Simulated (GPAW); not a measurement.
# Bands by layer and vacuum level of the (100) face of bcc Ba (6-atom slab)

How far below the vacuum do the levels of the (100) face of bcc Ba (6-atom slab) lie, and where along the normal do they sit? Spin–orbit coupling is left out of the bands unless a step names it.

Program: GPAW 26.7.0. Level of theory: DFT, PBEsol, PAW datasets of GPAW, plane waves, scalar-relativistic. Results are calculated unless marked as measured.

### Step 1. Starting point

The cell holds 6 atoms: 6 Ba. Its edges and angles: a = 5.013 Å, b = 5.013 Å, c = 28.532 Å, α = 90.0°, β = 90.0°, γ = 90.0°. It derives from Ba. How the cell was made: stoichiometric; both faces alike. Regions: L1, 1 atom (1 Ba); L2, 1 atom (1 Ba); L3, 1 atom (1 Ba); mid, 1 atom (1 Ba); rest, 2 atoms (2 Ba). Vacuum lies along c.

Structure file:

```xyz
6
Lattice="5.0130 0.0000 0.0000 0.0000 5.0130 0.0000 0.0000 0.0000 28.5325" Properties=species:S:1:pos:R:3
Ba    5.0130    5.0130   20.5325
Ba    2.5065    2.5065   18.0260
Ba    5.0130    5.0130   15.5195
Ba    2.5065    2.5065   13.0130
Ba    5.0130    5.0130   10.5065
Ba    2.5065    2.5065    8.0000
```

### Step 2. Relaxing the atoms

The cut or typed positions aren't at rest, and spectra shift with geometry, so the relaxation comes first. 2 atoms are held to stand for the bulk.

Input file run.py:

```python
import json
import numpy as np
from ase import Atoms
from ase.parallel import paropen
from gpaw import GPAW, PW, FermiDirac, Mixer, MixerDif, setup_paths
from ase.constraints import FixAtoms
from ase.optimize import BFGS

setup_paths.insert(0, '.')
atoms = Atoms(['Ba', 'Ba', 'Ba', 'Ba', 'Ba', 'Ba'],
              cell=[[5.013, 0.0, 0.0], [0.0, 5.013, 0.0], [0.0, 0.0, 28.5325]],
              scaled_positions=[[1.0, 1.0, 0.719618], [0.5, 0.5, 0.631771], [1.0, 1.0, 0.543924], [0.5, 0.5, 0.456076], [1.0, 1.0, 0.368229], [0.5, 0.5, 0.280382]],
              pbc=(True, True, True))
params = dict(mode=PW(420),
              xc='PBEsol',
              kpts={'size': (6, 6, 1), 'gamma': True},
              occupations=FermiDirac(0.05),
              nbands=-8,
              maxiter=200,
              txt='gs.txt',
              mixer=Mixer(0.05, 8, 80))
atoms.set_constraint(FixAtoms([2, 3]))
atoms.calc = calc = GPAW(**params)
opt = BFGS(atoms, trajectory='relax.traj', logfile='relax.log')
done = opt.run(fmax=0.03, steps=45)
atoms.get_potential_energy()
ef = calc.get_fermi_level()
nk, ns = len(calc.get_ibz_k_points()), calc.get_number_of_spins()
out = dict(free=atoms.get_potential_energy(force_consistent=True), ef=ef, nel=calc.get_number_of_electrons(), cell=atoms.cell[:], frac=atoms.get_scaled_positions(wrap=False),
           eig=[[calc.get_eigenvalues(k, s) for k in range(nk)] for s in range(ns)], forces=atoms.get_forces(apply_constraint=False), done=bool(done))
out['v'] = calc.get_electrostatic_potential().mean(axis=(0, 1))
with paropen('out.json', 'w') as f:
    json.dump(out, f, default=lambda a: a.tolist())
```

On the command line:

```bash
gpaw-setup -f PBEsol Ba > setup.log
OMP_NUM_THREADS=1 mpirun -n 4 gpaw python run.py > run.log
```

Numbers of over 12 decimals in the logs are rounded to 6 here.

What it wrote:

```text
__  _  _
 | _ |_)|_||  |
 |__||  | ||/\| - 26.7.0

units:  Angstrom and eV
cores:  4
OpenMP: True

Versions:

Paths:

Git-hashes:

OMP_NUM_THREADS: 1

Environment variables:
  GPAW_CPUPY:          False
  GPAW_DEBUG:          False
  GPAW_MPI_BACKEND:    cgpaw
  GPAW_MPI_OPTIONS:    None
  GPAW_NO_C_EXTENSION: False
  GPAW_NO_GPU_MPI:     False
  GPAW_TRACE:          False
  GPAW_USE_GPUS:       False

Input parameters:
  mode=PW(ecut=420.0),
  kpts=MonkhorstPack(size=(6, 6, 1), gamma=True),
  maxiter=200,
  mixer=Pulay(name='pulay', nmaxold=8, beta=0.05, weight=80, sigma=0.015, g_ss=None),
  nbands=-8,
  occupations=Occupations(name='fermi-dirac', width=0.05, fixmagmom=False),
  xc=XC(name='PBEsol')

Diagonalizing LCAO Hamiltonian
Converting LCAO to pw mode
    .-----------.
   /|           |
  / |           |
 *  |           |
 |  |           |
 |  |           |
 |  |           |
 |  |           |
 |  |           |
 |  |           |
 |  |           |
 |  |           |
 |  |           |
 Ba |           |
 |  |    Ba     |
 |  |           |
 |  |           |
 |  |           |
 |  |           |
 Ba |           |
 |  |           |
 |  |    Ba     |
 |  |           |
 |  |           |
[...]
Ba |           |
[...]
|  |    Ba     |
[...]
|  .-----------.
 | /           /
 |/           /
 *-----------*

Atoms  # Å, Bohr magnetons
|   | symbol |        x |        y |         z |    initial magnetic moments |
|---|--------|----------|----------|-----------|-----------------------------|
| 0 |     Ba | 5.013000 | 5.013000 | 20.532501 | ( 0.0000,  0.0000,  0.0000) |
| 1 |     Ba | 2.506500 | 2.506500 | 18.026006 | ( 0.0000,  0.0000,  0.0000) |
| 2 |     Ba | 5.013000 | 5.013000 | 15.519512 | ( 0.0000,  0.0000,  0.0000) |
| 3 |     Ba | 2.506500 | 2.506500 | 13.012988 | ( 0.0000,  0.0000,  0.0000) |
| 4 |     Ba | 5.013000 | 5.013000 | 10.506494 | ( 0.0000,  0.0000,  0.0000) |
| 5 |     Ba | 2.506500 | 2.506500 |  7.999999 | ( 0.0000,  0.0000,  0.0000) |

Unit cell  # Å
| periodic |        x |        y |         z |   lengths |    angles |
|----------|----------|----------|-----------|-----------|-----------|
|      yes | 5.013000 | 0.000000 |  0.000000 |  5.013000 | 90.000000 |
|      yes | 0.000000 | 5.013000 |  0.000000 |  5.013000 | 90.000000 |
|      yes | 0.000000 | 0.000000 | 28.532500 | 28.532500 | 90.000000 |

Number of symmetries: 8
Symmetry operations  # r_c * U_cc + t_c -> r_c
|   | kind |            matrix            |
|---|------|------------------------------|
| 0 |  E   |  1, 0, 0,  0, 1, 0,  0, 0, 1 |
| 1 |  σ   |  1, 0, 0,  0,-1, 0,  0, 0, 1 |
| 2 |  σ   |  0, 1, 0,  1, 0, 0,  0, 0, 1 |
| 3 |  C4  |  0, 1, 0, -1, 0, 0,  0, 0, 1 |
| 4 |  C4  |  0,-1, 0,  1, 0, 0,  0, 0, 1 |
| 5 |  σ   |  0,-1, 0, -1, 0, 0,  0, 0, 1 |
| 6 |  σ   | -1, 0, 0,  0, 1, 0,  0, 0, 1 |
| 7 |  C2  | -1, 0, 0,  0,-1, 0,  0, 0, 1 |

BZ-sampling:
  Number of BZ points: 36
  Number of IBZ points: 10

  Monkhorst-Pack size: [6, 6, 1]
  Monkhorst-Pack shift: [0.083333, 0.083333, 0.0]

K-points  # in reciprocal-cell coordinates
|   |                                coordinates |     weight |
|---|--------------------------------------------|------------|
| 0 | (  0.00000000,   0.00000000,   0.00000000) | 0.02777778 |
| 1 | (  0.16666667,   0.00000000,   0.00000000) | 0.11111111 |
| 2 | (  0.16666667,   0.16666667,   0.00000000) | 0.11111111 |
| 3 | (  0.33333333,   0.00000000,   0.00000000) | 0.11111111 |
| 4 | (  0.33333333,   0.16666667,   0.00000000) | 0.22222222 |
| 5 | (  0.33333333,   0.33333333,   0.00000000) | 0.11111111 |
| 6 | (  0.50000000,   0.00000000,   0.00000000) | 0.05555556 |
| 7 | (  0.50000000,   0.16666667,   0.00000000) | 0.11111111 |
| 8 | (  0.50000000,   0.33333333,   0.00000000) | 0.11111111 |
| 9 | (  0.50000000,   0.50000000,   0.00000000) | 0.02777778 |

Plane wave coefficients: 14059
Cutoff: 420.0 eV

Spin-components: 1 (collinear spins)
Bands:           38
Projectors:      36
Spin-degeneracy: 2
Datatype:        complex128

  Storage: CPU
  Wave functions: 85_478_720 bytes (21_369_680 per core)
  Projectors: 47_238_240 bytes (11_809_560 per core)

Parallelization:
  kpt:    2
  domain: 2
  band:   1

Density:
  Valence electrons: 60.0
  Components: 1
  Grid points: [ 24  24 135]
  Charge: 0.0  # |e|

Potential:
  Grid points: [ 24  24 135]

species:
  Ba:
    name:    Barium
    Z:       56.0
    valence: 10
    core:    46
    charge:  0.0  # [|e|]
    compensation charges:
      type: gauss
      rc: 0.37  # [Å]
      lmax: 2
    cutoffs:
      filter: 2.06  # [Å]
      core: 2.33  # [Å]
    projectors
    | kind |    occ | energy [eV] | rcut [Å] |
    |------|--------|-------------|----------|
    |   5s |  2.000 |     -33.673 |    1.164 |
    |   6s |  2.000 |      -3.245 |    1.164 |
    |   5p |  6.000 |     -18.749 |    1.164 |
    |    p |        |       0.000 |    1.164 |
    |    d |        |       0.000 |    1.164 |
    |    d |        |      27.211 |    1.164 |

    Using partial waves for Ba as LCAO basis

Reference energy: -1327144.368162  # eV

eigensolver:
  PPCG
  Converge bands: occupied
  niter=2

density mixing:
  Pulay-Mixer
  Linear mixing parameters: 0.05
  Old densities: 8
  Fourier metric: weight=80, sigma=0.015

occupation numbers:
  Fermi-Dirac:
    width: 0.0500  # eV

poisson solver:
  ecut: 3360.0  # eV

xc functional:
  name: PBEsol with 2 nearest neighbor stencil

Initialization done in: 2.325 s

convergence criteria:
- Maximum [total energy] change in last 3 cyles: 0.0005 eV / valence electron
- Maximum integral of absolute [dens]ity change: 0.0001 electrons / valence electron
- Maximum integral of absolute [eigenst]ate change: 4e-08 eV^2 / valence electron
maximum number of iterations: 200

SCF iterations
|iter     |     time |      energy | eigst |  dens |
|---------|----------|-------------|-------|-------|
|iter:   1|       0s |  -10.066294 | +0.37 |       |
|iter:   2|       2s |  -11.777286 | -0.89 | -1.20 |
|iter:   3|       4s |  -11.836319 | -1.49 | -1.23 |
|iter:   4|       6s |  -11.799064 | -1.92 | -1.31 |
|iter:   5|       7s |  -11.643330 | -2.33 | -1.35 |
|iter:   6|       9s |  -11.497969 | -2.25 | -1.45 |
|iter:   7|      11s |  -11.701699 | -1.98 | -1.57 |
|iter:   8|      12s |  -11.568703 | -2.83 | -1.36 |
|iter:   9|      14s |  -11.403575 | -2.33 | -1.47 |
|iter:  10|      16s |  -11.417830 | -3.11 | -1.84 |
|iter:  11|      18s |  -11.395410c| -3.66 | -1.88 |
|iter:  12|      19s |  -11.389548c| -3.13 | -1.95 |
[...]
Coulomb:          13.468239
  Zero:             -0.459426
  External:          0.000000
  Xc:              -21.783970
  Entropy:          -0.064384
  Spinorbit:         0.000000
  ----------------------------
  Free energy:     -11.459592
  Extrapolated:    -11.427400

dipole moment: (-91.074867, -91.074867, 0.001282)  # |e|*Ang

Fermi level: 1.546
Eigenvalues  # (at kpt = [0.000, 0.000, 0.000])
| band index |      eig [eV] | occ [0-2] |
|------------|---------------|-----------|
[...]
|        ... |               |           |
[...]
No gap
No difference between direct/indirect transitions

Forces  # eV/Ang
|       x |       y |        z |
|---------|---------|----------|
[...]
Force computation time: 0.252  # s
    .-----------.
   /|           |
  / |           |
 *  |           |
[...]
Ba |           |
[...]
|  |    Ba     |
[...]
Ba |           |
[...]
|  |    Ba     |
[...]
Ba |           |
 |  |    Ba     |
[...]
|  .-----------.
 | /           /
 |/           /
 *-----------*

Atoms  # Å, Bohr magnetons
|   | symbol |        x |        y |         z |    initial magnetic moments |
|---|--------|----------|----------|-----------|-----------------------------|
[...]
| 4 |     Ba | 5.013000 | 5.013000 | 10.696469 | ( 0.0000,  0.0000,  0.0000) |
| 5 |     Ba | 2.506500 | 2.506500 |  8.255158 | ( 0.0000,  0.0000,  0.0000) |

Unit cell  # Å
| periodic |        x |        y |         z |   lengths |    angles |
|----------|----------|----------|-----------|-----------|-----------|
|      yes | 5.013000 | 0.000000 |  0.000000 |  5.013000 | 90.000000 |
|      yes | 0.000000 | 5.013000 |  0.000000 |  5.013000 | 90.000000 |
|      yes | 0.000000 | 0.000000 | 28.532500 | 28.532500 | 90.000000 |

Initialization done in: 0.420 s

convergence criteria:
- Maximum [total energy] change in last 3 cyles: 0.0005 eV / valence electron
- Maximum integral of absolute [dens]ity change: 0.0001 electrons / valence electron
- Maximum integral of absolute [eigenst]ate change: 4e-08 eV^2 / valence electron
maximum number of iterations: 200

SCF iterations
|iter     |     time |      energy | eigst |  dens |
|---------|----------|-------------|-------|-------|
|iter:   1|     182s |  -11.508222 | -2.34 |       |
|iter:   2|     183s |  -11.440115 | -2.97 | -1.80 |
|iter:   3|     185s |  -11.436646 | -4.16 | -2.20 |
[...]
|iter:   9|     196s |  -11.430712c| -5.89 | -3.22 |
|iter:  10|     197s |  -11.430736c| -6.60 | -3.60 |
|iter:  11|     199s |  -11.430739c| -6.79 | -3.73 |
|iter:  12|     201s |  -11.430740c| -7.79c| -4.09c|

Converged in 12 steps
SCF loop duration: 20.737 s (1.728 s/step)
Energy contributions relative to reference atoms: (reference = -1327144.368162)

Energy contributions:
  Kinetic:          -2.146976
  Coulomb:          13.213469
  Zero:             -0.459198
  External:          0.000000
  Xc:              -22.006046
  Entropy:          -0.063977
  Spinorbit:         0.000000
  ----------------------------
  Free energy:     -11.462729
  Extrapolated:    -11.430740

dipole moment: (-91.074963, -91.074963, 0.002925)  # |e|*Ang

Fermi level: 1.540
Eigenvalues  # (at kpt = [0.000, 0.000, 0.000])
| band index |      eig [eV] | occ [0-2] |
|------------|---------------|-----------|
[...]
|        ... |               |           |
[...]
No gap
No difference between direct/indirect transitions

Forces  # eV/Ang
|       x |       y |        z |
|---------|---------|----------|
[...]
| 0.00000 | 0.00000 |  0.04128 |  # Ba   4
| 0.00000 | 0.00000 | -0.01692 |  # Ba   5

Force computation time: 0.259  # s
    .-----------.
   /|           |
  / |           |
 *  |           |
[...]
Ba |           |
[...]
|  |    Ba     |
[...]
Ba |           |
[...]
|  |    Ba     |
[...]
Ba |           |
 |  |    Ba     |
 |  |           |
 |  |           |
 |  |           |
 |  |           |
 |  |           |
 |  |           |
 |  |           |
 |  |           |
 |  .-----------.
 | /           /
 |/           /
 *-----------*

Atoms  # Å, Bohr magnetons
|   | symbol |        x |        y |         z |    initial magnetic moments |
|---|--------|----------|----------|-----------|-----------------------------|
| 0 |     Ba | 5.013000 | 5.013000 | 20.271995 | ( 0.0000,  0.0000,  0.0000) |
| 1 |     Ba | 2.506500 | 2.506500 | 17.801832 | ( 0.0000,  0.0000,  0.0000) |
| 2 |     Ba | 5.013000 | 5.013000 | 15.519512 | ( 0.0000,  0.0000,  0.0000) |
| 3 |     Ba | 2.506500 | 2.506500 | 13.012988 | ( 0.0000,  0.0000,  0.0000) |
| 4 |     Ba | 5.013000 | 5.013000 | 10.725603 | ( 0.0000,  0.0000,  0.0000) |
| 5 |     Ba | 2.506500 | 2.506500 |  8.273388 | ( 0.0000,  0.0000,  0.0000) |

Unit cell  # Å
| periodic |        x |        y |         z |   lengths |    angles |
|----------|----------|----------|-----------|-----------|-----------|
|      yes | 5.013000 | 0.000000 |  0.000000 |  5.013000 | 90.000000 |
|      yes | 0.000000 | 5.013000 |  0.000000 |  5.013000 | 90.000000 |
|      yes | 0.000000 | 0.000000 | 28.532500 | 28.532500 | 90.000000 |

Initialization done in: 0.432 s

convergence criteria:
- Maximum [total energy] change in last 3 cyles: 0.0005 eV / valence electron
- Maximum integral of absolute [dens]ity change: 0.0001 electrons / valence electron
- Maximum integral of absolute [eigenst]ate change: 4e-08 eV^2 / valence electron
maximum number of iterations: 200

SCF iterations
|iter     |     time |      energy | eigst |  dens |
|---------|----------|-------------|-------|-------|
|iter:   1|     203s |  -11.463740 | -2.79 |       |
|iter:   2|     205s |  -11.433121 | -3.25 | -1.96 |
|iter:   3|     206s |  -11.432584 | -4.57 | -2.61 |
|iter:   4|     208s |  -11.432340c| -5.32 | -2.80 |
|iter:   5|     210s |  -11.431886c| -5.26 | -2.90 |
|iter:   6|     212s |  -11.431859c| -5.72 | -3.22 |
|iter:   7|     213s |  -11.431803c| -5.97 | -3.27 |
|iter:   8|     215s |  -11.431806c| -6.73 | -3.59 |
|iter:   9|     217s |  -11.431805c| -7.66c| -3.73 |
|iter:  10|     218s |  -11.431809c| -7.45c| -3.78 |
|iter:  11|     219s |  -11.431808c| -7.75c| -4.26c|

Converged in 11 steps
SCF loop duration: 17.732 s (1.612 s/step)
Energy contributions relative to reference atoms: (reference = -1327144.368162)

Energy contributions:
  Kinetic:          -1.979644
  Coulomb:          13.129309
  Zero:             -0.458965
  External:          0.000000
  Xc:              -22.090391
  Entropy:          -0.064236
  Spinorbit:         0.000000
  ----------------------------
  Free energy:     -11.463926
  Extrapolated:    -11.431808

dipole moment: (-91.075066, -91.075066, 0.003188)  # |e|*Ang

Fermi level: 1.539
Eigenvalues  # (at kpt = [0.000, 0.000, 0.000])
| band index |      eig [eV] | occ [0-2] |
|------------|---------------|-----------|
[...]
|        ... |               |           |
[...]
|         30 |         1.244 |     1.994 |
|         31 |         1.289 |     1.986 |
|         32 |         1.873 |     0.002 |
|         33 |         2.276 |     0.000 |
|         34 |         2.334 |     0.000 |
|         35 |         2.533 |     0.000 |
|         36 |         3.206 |     0.000 |
|         37 |         3.212 |     0.000 |

No gap
No difference between direct/indirect transitions

Forces  # eV/Ang
|        x |       y |        z |
|----------|---------|----------|
| -0.00000 | 0.00000 |  0.00183 |  # Ba   0
|  0.00000 | 0.00000 | -0.00252 |  # Ba   1
|  0.00000 | 0.00000 | -0.02241 |  # Ba   2
|  0.00000 | 0.00000 |  0.02081 |  # Ba   3
|  0.00000 | 0.00000 |  0.01758 |  # Ba   4
|  0.00000 | 0.00000 | -0.01558 |  # Ba   5

Force computation time: 0.245  # s
```

Wall time 3.7 min (4 MPI ranks of Intel Xeon Platinum 8488C (Sapphire Rapids), shared host).

The steps of the relaxation:

```
step  energy less that of the first step (eV)  largest force (eV/Å)
   1                                   0.0000                0.1264
   2                                  -0.0005                0.1281
   3                                  -0.0179                0.1145
   4                                  -0.0193                0.0993
   5                                  -0.0196                0.1065
   6                                  -0.0273                0.0556
   7                                  -0.0322                0.0465
   8                                  -0.0374                0.0553
   9                                  -0.0407                0.0413
  10                                  -0.0418                0.0176
```

The atoms that moved most (Å):

```
atom     dx     dy      dz  length
 Ba6  0.000  0.000   0.273   0.273
 Ba1  0.000  0.000  -0.261   0.261
 Ba2  0.000  0.000  -0.224   0.224
 Ba5  0.000  0.000   0.219   0.219
```

Final coordinates:

```xyz
6
Lattice="5.0130 0.0000 0.0000 0.0000 5.0130 0.0000 0.0000 0.0000 28.5325" Properties=species:S:1:pos:R:3
Ba    5.0130    5.0130   20.2720
Ba    2.5065    2.5065   17.8018
Ba    5.0130    5.0130   15.5195
Ba    2.5065    2.5065   13.0130
Ba    5.0130    5.0130   10.7256
Ba    2.5065    2.5065    8.2734
```

Numbers from this step:

| Property | Result |
| --- | --- |
| free energy | -11.46 eV |
| Fermi energy | 1.539 eV |
| work function, upper face | 2.392 eV |
| work function, lower face | 2.392 eV |

The relaxation ends 7.0 meV an atom lower, with a reported largest force of 0.018 eV/Å.

[end of part 1 of 4]

[Logs are printed without paths, hosts, clocks, repeated set-up lines and the standing remarks that a program may print on its own settings, such as how far it seeks lower states.]

[Hosts, paths, dates, database ids (printed as entryN), source tags and the programs' standing remarks are cut or masked in the printed files.]

[Maps of the electrostatic potential energy from the unnamed code leave out the sawtooth potential of an applied field or a dipole correction, so their vacuum need not be flat; work functions include it.]
